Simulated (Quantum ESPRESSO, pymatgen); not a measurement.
# Which functional reproduces the cell of Ba2MnMoO6?

A determination of Ba2MnMoO6 (Zeitschrift fuer Naturforschung, Teil B. Anorganische Chemie, Organische Chemie 58 571 2003; from the Crystallography Open Database) has the symmetry Fm-3m by its coordinates and, in the standard setting, a = 8.1817 Å; the temperature isn't stated. Of 1 other database entry left by a screen for date, conditions and known doubts (one for each paper, copies merged, outliers from papers on other subjects dropped), 1 agrees within 0.3 % on the edges; its volume differs by -0.5 %. The runs start from another database entry of the same phase, one of these (a = 8.1680 Å). The calculations give a static lattice, without the thermal and zero-point expansion that the measured cell holds, so a cell somewhat smaller than measured can be the better one. The base settings aren't converged: a denser mesh moves the PBEsol volume by +0.3 %. How near does each level of theory come, and at what cost?

Method: plane-wave DFT, scalar-relativistic, without spin-orbit coupling; levels PBEsol, LDA, vdW-DF-cx, rVV10, rev-vdW-DF2 and PBEsol-D3(BJ), program as each step says, in Quantum ESPRESSO 7.5.

### Step 1. The starting structure

The structure is cubic, space group Fm-3m (No. 225). The conventional cell has a = 8.168 Å, b = 8.168 Å, c = 8.168 Å, α = 90.00°, β = 90.00°, γ = 90.00°. Nearest to Ba lie 12 O at 2.89 Å. Nearest to Mn lie 6 O at 2.16 Å. Mo has 6 O at 1.93 Å nearest. O has 1 Mo at 1.93 Å and 1 Mn at 2.16 Å and 4 Ba at 2.89 Å nearest. Farther neighbours and most contacts between anions are not listed.

### Step 2. PBEsol, the base run (Quantum ESPRESSO, GBRV 1.5 ultrasoft)

The work starts with PBEsol at the base settings of this series. The cutoff is 544 eV.

Contents of pw.in:

```
&control
  calculation = 'vc-relax'
  pseudo_dir = './'
  outdir = './tmp'
  disk_io = 'none'
  tstress = .true.
  tprnfor = .true.
  forc_conv_thr = 3.89e-04
  etot_conv_thr = 1.0e-4
  nstep = 60
/
&system
  ibrav = 0
  nat = 10
  ntyp = 4
  ecutwfc = 40
  ecutrho = 240
  occupations = 'smearing'
  smearing = 'fd'
  degauss = 0.00367
  nspin = 2
  starting_magnetization(2) = 0.60
  starting_magnetization(3) = 0.40
/
&electrons
  conv_thr = 5.0e-08
  mixing_beta = 0.4
  electron_maxstep = 120
/
&ions
/
&cell
  press_conv_thr = 0.15
/
ATOMIC_SPECIES
  Ba 137.327 ba_pbesol_v1.uspp.F.UPF
  Mn 54.938 mn_pbesol_v1.5.uspp.F.UPF
  Mo 95.950 mo_pbesol_v1.uspp.F.UPF
  O 15.999 o_pbesol_v1.2.uspp.F.UPF
CELL_PARAMETERS angstrom
  0.00000000 4.08400000 4.08400000
  4.08400000 0.00000000 4.08400000
  4.08400000 4.08400000 0.00000000
ATOMIC_POSITIONS crystal
  Ba 0.25000000 0.25000000 0.25000000
  Ba 0.75000000 0.75000000 0.75000000
  Mn 0.00000000 0.00000000 0.00000000
  Mo 0.50000000 0.50000000 0.50000000
  O 0.73570000 0.26430000 0.26430000
  O 0.26430000 0.73570000 0.26430000
  O 0.26430000 0.73570000 0.73570000
  O 0.73570000 0.26430000 0.73570000
  O 0.26430000 0.26430000 0.73570000
  O 0.73570000 0.73570000 0.26430000
K_POINTS automatic
  6 6 6 0 0 0
```

Command:

```sh
OMP_NUM_THREADS=1 mpirun -n 4 pw.x -nk 4 -in pw.in > pw.x.log
```

What it wrote:

```text
Program PWSCF v.7.5 starts

     This program is part of the open-source Quantum ESPRESSO suite
     for quantum simulation of materials; please cite
         "P. Giannozzi et al., J. Phys.:Condens. Matter 21 395502 (2009);
         "P. Giannozzi et al., J. Phys.:Condens. Matter 29 465901 (2017);
         "P. Giannozzi et al., J. Chem. Phys. 152 154105 (2020);
          URL
     in publications or presentations arising from this work. More details at

     Parallel version (MPI & OpenMP), running on       4 processor cores
     Number of MPI processes:                 4
     Threads/MPI process:                     1

     MPI processes distributed on     1 nodes
     19424 MiB available memory on the printing compute node when the environment starts

     Current dimensions of program PWSCF are:
     Max number of different atomic species (ntypx) = 10
     Max number of k-points (npk) =  40000
     Max angular momentum in pseudopotentials (lmaxx) =  4
     Message from routine setup:
     using ibrav=0 with symmetry is DISCOURAGED, use correct ibrav instead

     K-points division:     npool     =       4
     Subspace diagonalization in iterative solution of the eigenvalue problem:
     a serial algorithm will be used

     G-vector sticks info
     --------------------
     sticks:   dense  smooth     PW     G-vecs:    dense   smooth      PW
     Sum        1969    1303    379                57655    31283    4957

     Using Slab Decomposition

     bravais-lattice index     =            0
     lattice parameter (alat)  =      10.9144  a.u.
     unit-cell volume          =     919.3562 (a.u.)^3
     number of atoms/cell      =           10
     number of atomic types    =            4
     number of electrons       =        85.00
     number of Kohn-Sham states=           52
     kinetic-energy cutoff     =      40.0000  Ry
     charge density cutoff     =     240.0000  Ry
     scf convergence threshold =      5.0E-08
     mixing beta               =       0.4000
     number of iterations used =            8  plain     mixing
     energy convergence thresh.=      1.0E-04
     force convergence thresh. =      3.9E-04
     press convergence thresh. =      1.5E-01
     Exchange-correlation= SLA  PW   PSX  PSC
                           (   1   4  10   8   0   0   0)
     nstep                     =           60

     celldm(1)=  10.914393  celldm(2)=   0.000000  celldm(3)=   0.000000
     celldm(4)=   0.000000  celldm(5)=   0.000000  celldm(6)=   0.000000

     crystal axes: (cart. coord. in units of alat)
               a(1) = (   0.000000   0.707107   0.707107 )
               a(2) = (   0.707107   0.000000   0.707107 )
               a(3) = (   0.707107   0.707107   0.000000 )

     reciprocal axes: (cart. coord. in units 2 pi/alat)
               b(1) = ( -0.707107  0.707107  0.707107 )
               b(2) = (  0.707107 -0.707107  0.707107 )
               b(3) = (  0.707107  0.707107 -0.707107 )

     PseudoPot. # 1 for Ba read from file:
     ./ba_pbesol_v1.uspp.F.UPF
     Pseudo is Ultrasoft + core correction, Zval = 10.0
     Generated by new atomic code, or converted to UPF format
     Using radial grid of  907 points,  7 beta functions with:
                l(1) =   0
                l(2) =   0
                l(3) =   1
                l(4) =   1
                l(5) =   2
                l(6) =   2
                l(7) =   3
     Q(r) pseudized with  6 coefficients,  rinner =    1.700   1.700   1.700
                                                       1.700   1.700   1.700
                                                       1.700

     PseudoPot. # 2 for Mn read from file:
     ./mn_pbesol_v1.5.uspp.F.UPF
     Pseudo is Ultrasoft + core correction, Zval = 15.0
     Generated by new atomic code, or converted to UPF format
     Using radial grid of  859 points,  6 beta functions with:
                l(1) =   0
                l(2) =   0
                l(3) =   1
[...]
Q(r) pseudized with  8 coefficients,  rinner =    0.950   0.950   0.950
                                                       0.950   0.950

     PseudoPot. # 3 for Mo read from file:
     ./mo_pbesol_v1.uspp.F.UPF
     Pseudo is Ultrasoft + core correction, Zval = 14.0
     Generated by new atomic code, or converted to UPF format
     Using radial grid of  889 points,  6 beta functions with:
[...]
Q(r) pseudized with  6 coefficients,  rinner =    1.000   1.000   1.000
                                                       1.000   1.000

     PseudoPot. # 4 for O  read from file:
     ./o_pbesol_v1.2.uspp.F.UPF
     Pseudo is Ultrasoft + core correction, Zval =  6.0
     Generated by new atomic code, or converted to UPF format
     Using radial grid of  737 points,  5 beta functions with:
[...]
Q(r) pseudized with  8 coefficients,  rinner =    0.900   0.900   0.900
                                                       0.900   0.900

     atomic species   valence    mass     pseudopotential
     Ba               10.00   137.32700     Ba( 1.00)
     Mn               15.00    54.93800     Mn( 1.00)
     Mo               14.00    95.95000     Mo( 1.00)
[...]
site n.     atom                  positions (alat units)
         1        Ba     tau(   1) = (   0.3467419   0.3467419   0.3467419  )
         2        Ba     tau(   2) = (   1.0402257   1.0402257   1.0402257  )
         3        Mn     tau(   3) = (   0.0000000  -0.0000000   0.0000000  )
         4        Mo     tau(   4) = (   0.6934838   0.6934838   0.6934838  )
         5        O      tau(   5) = (   0.3550750   0.6934838   0.6934838  )
         6        O      tau(   6) = (   0.6934838   0.3550750   0.6934838  )
         7        O      tau(   7) = (   1.0318927   0.6934838   0.6934838  )
         8        O      tau(   8) = (   0.6934838   1.0318927   0.6934838  )
         9        O      tau(   9) = (   0.6934838   0.6934838   0.3550750  )
        10        O      tau(  10) = (   0.6934838   0.6934838   1.0318927  )

     number of k points=    16  Fermi-Dirac smearing, width (Ry)=  0.0037
     [... k-point list left out ...]

     Dense  grid:    54313 G-vectors     FFT dimensions: (  54,  54,  54)

     Smooth grid:    29627 G-vectors     FFT dimensions: (  45,  45,  45)

     Estimated max dynamical RAM per process >     196.28 MB

     Estimated total dynamical RAM >     705.58 MB

     Check: negative core charge=   -0.000009
     Generating pointlists ...

     Initial potential from superposition of free atoms

     starting charge      84.4713, renormalised to      85.0000

[...]
Starting wfcs are   76 randomized atomic wfcs

[...]
per-process dynamical memory:   112.4 Mb

     Self-consistent Calculation

[...]
total energy              =    -685.03881098 Ry
[...]
iteration # 11     ecut=    40.00 Ry     beta= 0.40
     Davidson diagonalization with overlap
     ethr =  1.27E-08,  avg # of iterations =  2.2

[...]
total cpu time spent up to now is      370.4 secs

     total energy              =    -685.03881214 Ry
     estimated scf accuracy    <       0.00000197 Ry

     total magnetization       =     3.51 Bohr mag/cell
     absolute magnetization    =     4.22 Bohr mag/cell

     iteration # 12     ecut=    40.00 Ry     beta= 0.40
     Davidson diagonalization with overlap
     ethr =  2.32E-09,  avg # of iterations =  3.0

[...]
total cpu time spent up to now is      373.9 secs

     total energy              =    -685.03881252 Ry
     estimated scf accuracy    <       0.00000008 Ry

     total magnetization       =     3.51 Bohr mag/cell
     absolute magnetization    =     4.22 Bohr mag/cell

     iteration # 13     ecut=    40.00 Ry     beta= 0.40
     Davidson diagonalization with overlap
     ethr =  9.91E-11,  avg # of iterations =  4.4

     negative rho (up, down):  8.729E-02 8.733E-02

     total cpu time spent up to now is      378.0 secs

     total energy              =    -685.03881257 Ry
     estimated scf accuracy    <       0.00000002 Ry

     total magnetization       =     3.51 Bohr mag/cell
     absolute magnetization    =     4.22 Bohr mag/cell

     iteration # 14     ecut=    40.00 Ry     beta= 0.40
     Davidson diagonalization with overlap
     ethr =  2.01E-11,  avg # of iterations =  2.4

     negative rho (up, down):  8.729E-02 8.733E-02

     total cpu time spent up to now is      381.5 secs

     total energy              =    -685.03881258 Ry
     estimated scf accuracy    <          1.1E-09 Ry

     total magnetization       =     3.51 Bohr mag/cell
     absolute magnetization    =     4.22 Bohr mag/cell

     iteration # 15     ecut=    40.00 Ry     beta= 0.40
     Davidson diagonalization with overlap
     ethr =  1.27E-12,  avg # of iterations =  3.3

     negative rho (up, down):  8.729E-02 8.733E-02

     Magnetic moment per site  (integrated on atomic sphere of radius R)
[...]
atom   6 (R=0.137)  charge=  5.2971  magn=  0.0252
     atom   7 (R=0.137)  charge=  5.2971  magn=  0.0252
     atom   8 (R=0.137)  charge=  5.2971  magn=  0.0252
     atom   9 (R=0.137)  charge=  5.2971  magn=  0.0252
     atom  10 (R=0.137)  charge=  5.2971  magn=  0.0252

     total cpu time spent up to now is      385.4 secs

     End of self-consistent calculation
     [... eigenvalues left out ...]
     the Fermi energy is    13.0945 ev

!    total energy              =    -685.03881258 Ry
     estimated scf accuracy    <          8.4E-11 Ry
     smearing contrib. (-TS)   =      -0.00188440 Ry
     internal energy E=F+TS    =    -685.03692817 Ry

     The total energy is F=E-TS. E is the sum of the following terms:
     one-electron contribution =    -231.38952129 Ry
     hartree contribution      =     167.61011570 Ry
     xc contribution           =    -144.39107282 Ry
     ewald contribution        =    -476.86644977 Ry

     total magnetization       =     3.51 Bohr mag/cell
     absolute magnetization    =     4.22 Bohr mag/cell

     convergence has been achieved in  15 iterations

     negative rho (up, down):  8.729E-02 8.733E-02

     Forces acting on atoms (cartesian axes, Ry/au):

[...]
atom    6 type  4   force =    -0.00000000   -0.00003418    0.00000000
     atom    7 type  4   force =     0.00003418   -0.00000000    0.00000000
     atom    8 type  4   force =    -0.00000000    0.00003418    0.00000000
     atom    9 type  4   force =     0.00000000   -0.00000000   -0.00003418
     atom   10 type  4   force =     0.00000000   -0.00000000    0.00003418

     Total force =     0.000084     Total SCF correction =     0.000012
     SCF correction compared to forces is large: reduce conv_thr to get better values

     Computing stress (Cartesian axis) and pressure

     negative rho (up, down):  8.729E-02 8.733E-02
          total   stress  (Ry/bohr**3)                   (kbar)     P=       -0.08
  -0.00000055   0.00000000   0.00000000           -0.08        0.00        0.00
   0.00000000  -0.00000055   0.00000000            0.00       -0.08        0.00
   0.00000000   0.00000000  -0.00000055            0.00        0.00       -0.08

     Message from routine punch:
     Nothing written, as per user request (disk_io='none')

     [... timings left out ...]
=------------------------------------------------------------------------------=
   JOB DONE.
=------------------------------------------------------------------------------=
```

Wall time 6.5 min (4 MPI ranks of Arm Neoverse V2, shared host); peak memory 0.97 GiB.

Relaxation path:

```tsv
step	energy less that of the first step (eV)	largest force (eV/Å)	volume (Å³)
1	0.0000	0.4260	136.23
2	-0.0338	0.3609	134.93
3	-0.0745	0.2596	133.02
4	-0.1117	0.1533	130.44
5	-0.1228	0.0488	127.73
6	-0.1245	0.0222	128.77
7	-0.1247	0.0005	128.51
8	-0.1199	0.0009	128.51
```

```tsv
conventional cell, symmetrised	before	after	change
a (Å)	8.168	8.011	-1.9 %
b (Å)	8.168	8.011	-1.9 %
c (Å)	8.168	8.011	-1.9 %
volume (Å³/atom)	13.62	12.85	-5.7 %
```

The atoms that moved most (Å, as changes of fractional coordinates times the final cell):

```tsv
atom	dx	dy	dz	length
O7	0.066	0.000	0.000	0.066
O8	0.000	0.066	0.000	0.066
O10	0.000	0.000	0.066	0.066
O5	-0.066	0.000	0.000	0.066
O9	0.000	0.000	-0.066	0.066
O6	0.000	-0.066	0.000	0.066
```

Final coordinates:

```
CELL_PARAMETERS angstrom
0.00000 4.00532 4.00532
4.00532 0.00000 4.00532
4.00532 4.00532 0.00000
ATOMIC_POSITIONS crystal
Ba 0.25000 0.25000 0.25000
Ba 0.75000 0.75000 0.75000
Mn 0.00000 0.00000 0.00000
Mo 0.50000 0.50000 0.50000
O 0.74399 0.25601 0.25601
O 0.25601 0.74399 0.25601
O 0.25601 0.74399 0.74399
O 0.74399 0.25601 0.74399
O 0.25601 0.25601 0.74399
O 0.74399 0.74399 0.25601
```

Quantum ESPRESSO ends a cell relaxation with one calculation on a basis chosen anew, whose energy isn't comparable with those of the walk. The program keeps the symmetry of the start, so no distortion to lower symmetry was tested.

Conventional cell: a = 8.0106 Å (-2.09 %); volume 12.851 Å³ an atom; total moment 3.51 μB a primitive cell.

PBEsol: volume error -6.1 %. Part of it may come from the ferromagnetic order that the start imposes.

### Step 3. LDA

The local density approximation comes next; it usually gives cells that are too small.

pw.in, as its differences from that of step 2:

```diff
@@ -35,6 +35,6 @@
 ATOMIC_SPECIES
-  Ba 137.327 ba_pbesol_v1.uspp.F.UPF
-  Mn 54.938 mn_pbesol_v1.5.uspp.F.UPF
-  Mo 95.950 mo_pbesol_v1.uspp.F.UPF
-  O 15.999 o_pbesol_v1.2.uspp.F.UPF
+  Ba 137.327 ba_lda_v1.uspp.F.UPF
+  Mn 54.938 mn_lda_v1.5.uspp.F.UPF
+  Mo 95.950 mo_lda_v1.uspp.F.UPF
+  O 15.999 o_lda_v1.2.uspp.F.UPF
 CELL_PARAMETERS angstrom
```

What it wrote:

```text
[banner, memory and clock lines left out]
Program PWSCF v.7.5 starts

          URL

     Message from routine setup:
     using ibrav=0 with symmetry is DISCOURAGED, use correct ibrav instead

     G-vector sticks info

     bravais-lattice index     =            0
     lattice parameter (alat)  =      10.9144  a.u.
     unit-cell volume          =     919.3562 (a.u.)^3
     number of atoms/cell      =           10
[...]
Computing stress (Cartesian axis) and pressure

     negative rho (up, down):  8.821E-02 8.776E-02
          total   stress  (Ry/bohr**3)                   (kbar)     P=        0.66
[...]
-0.00000000   0.00000452   0.00000000           -0.00        0.66        0.00
  -0.00000000  -0.00000000   0.00000452           -0.00       -0.00        0.66

     Message from routine punch:
     Nothing written, as per user request (disk_io='none')

     [... timings left out ...]
[key lines of the parts left out:]
!    total energy              =    -686.04899742 Ry
total magnetization       =     1.42 Bohr mag/cell
the Fermi energy is    14.2289 ev
convergence has been achieved in  19 iterations
```

Run time: 8.4 min. Hardware: 4 MPI ranks; peak memory 0.95 GiB.

Conventional cell: a = 7.8215 Å (-4.40 %); volume 11.962 Å³ an atom; total moment 1.42 μB a primitive cell.

LDA: volume error -12.6 %, against -6.1 % for PBEsol; the edges move by 2.36 % at most. The moment changes too, from 3.51 to 1.42 μB, and moment and volume are coupled.

### Step 4. vdW-DF-cx

vdW-DF-cx is a nonlocal functional that holds dispersion in the density itself; it runs on the PBE potentials.

pw.in, as its differences from that of step 3:

```diff
@@ -20,2 +20,3 @@
   degauss = 0.00367
+  input_dft = 'vdw-df-cx'
   nspin = 2
@@ -35,6 +36,6 @@
 ATOMIC_SPECIES
-  Ba 137.327 ba_lda_v1.uspp.F.UPF
-  Mn 54.938 mn_lda_v1.5.uspp.F.UPF
-  Mo 95.950 mo_lda_v1.uspp.F.UPF
-  O 15.999 o_lda_v1.2.uspp.F.UPF
+  Ba 137.327 ba_pbe_v1.uspp.F.UPF
+  Mn 54.938 mn_pbe_v1.5.uspp.F.UPF
+  Mo 95.950 mo_pbe_v1.uspp.F.UPF
+  O 15.999 o_pbe_v1.2.uspp.F.UPF
 CELL_PARAMETERS angstrom
```

What it wrote:

```text
[banner, memory and clock lines left out]
Program PWSCF v.7.5 starts

          URL

     IMPORTANT: XC functional enforced from input :
     Exchange-correlation= VDW-DF-CX
                           (   1   4  27   0   1   0   0)
     Any further DFT definition will be discarded
     Please, verify this is what you really want

     Message from routine setup:
[...]
Message from routine punch:
     Nothing written, as per user request (disk_io='none')

     [... timings left out ...]
Note: The following floating-point exceptions are signalling: IEEE_UNDERFLOW_FLAG
Note: The following floating-point exceptions are signalling: IEEE_UNDERFLOW_FLAG
Note: The following floating-point exceptions are signalling: IEEE_UNDERFLOW_FLAG
Note: The following floating-point exceptions are signalling: IEEE_UNDERFLOW_FLAG
[key lines of the parts left out:]
!    total energy              =    -685.44004876 Ry
total magnetization       =     3.63 Bohr mag/cell
the Fermi energy is    12.9072 ev
convergence has been achieved in  15 iterations
```

The job ended after 7.2 min (4 MPI ranks; peak memory 1.1 GiB).

Conventional cell: a = 8.0424 Å (-1.70 %); volume 13.005 Å³ an atom; total moment 3.63 μB a primitive cell.

vdW-DF-cx: volume error -5.0 %, against -6.1 % for PBEsol; the edges move by 0.40 % at most.

[end of part 1 of 2]

[Logs are printed without paths, hosts, clocks, repeated set-up lines and the standing remarks that a program may print on its own settings, such as how far it seeks lower states.]

[Hosts, paths, dates, database ids (printed as entryN), source tags and the programs' standing remarks are cut or masked in the printed files.]

[Quantum ESPRESSO's closing line is left out.]
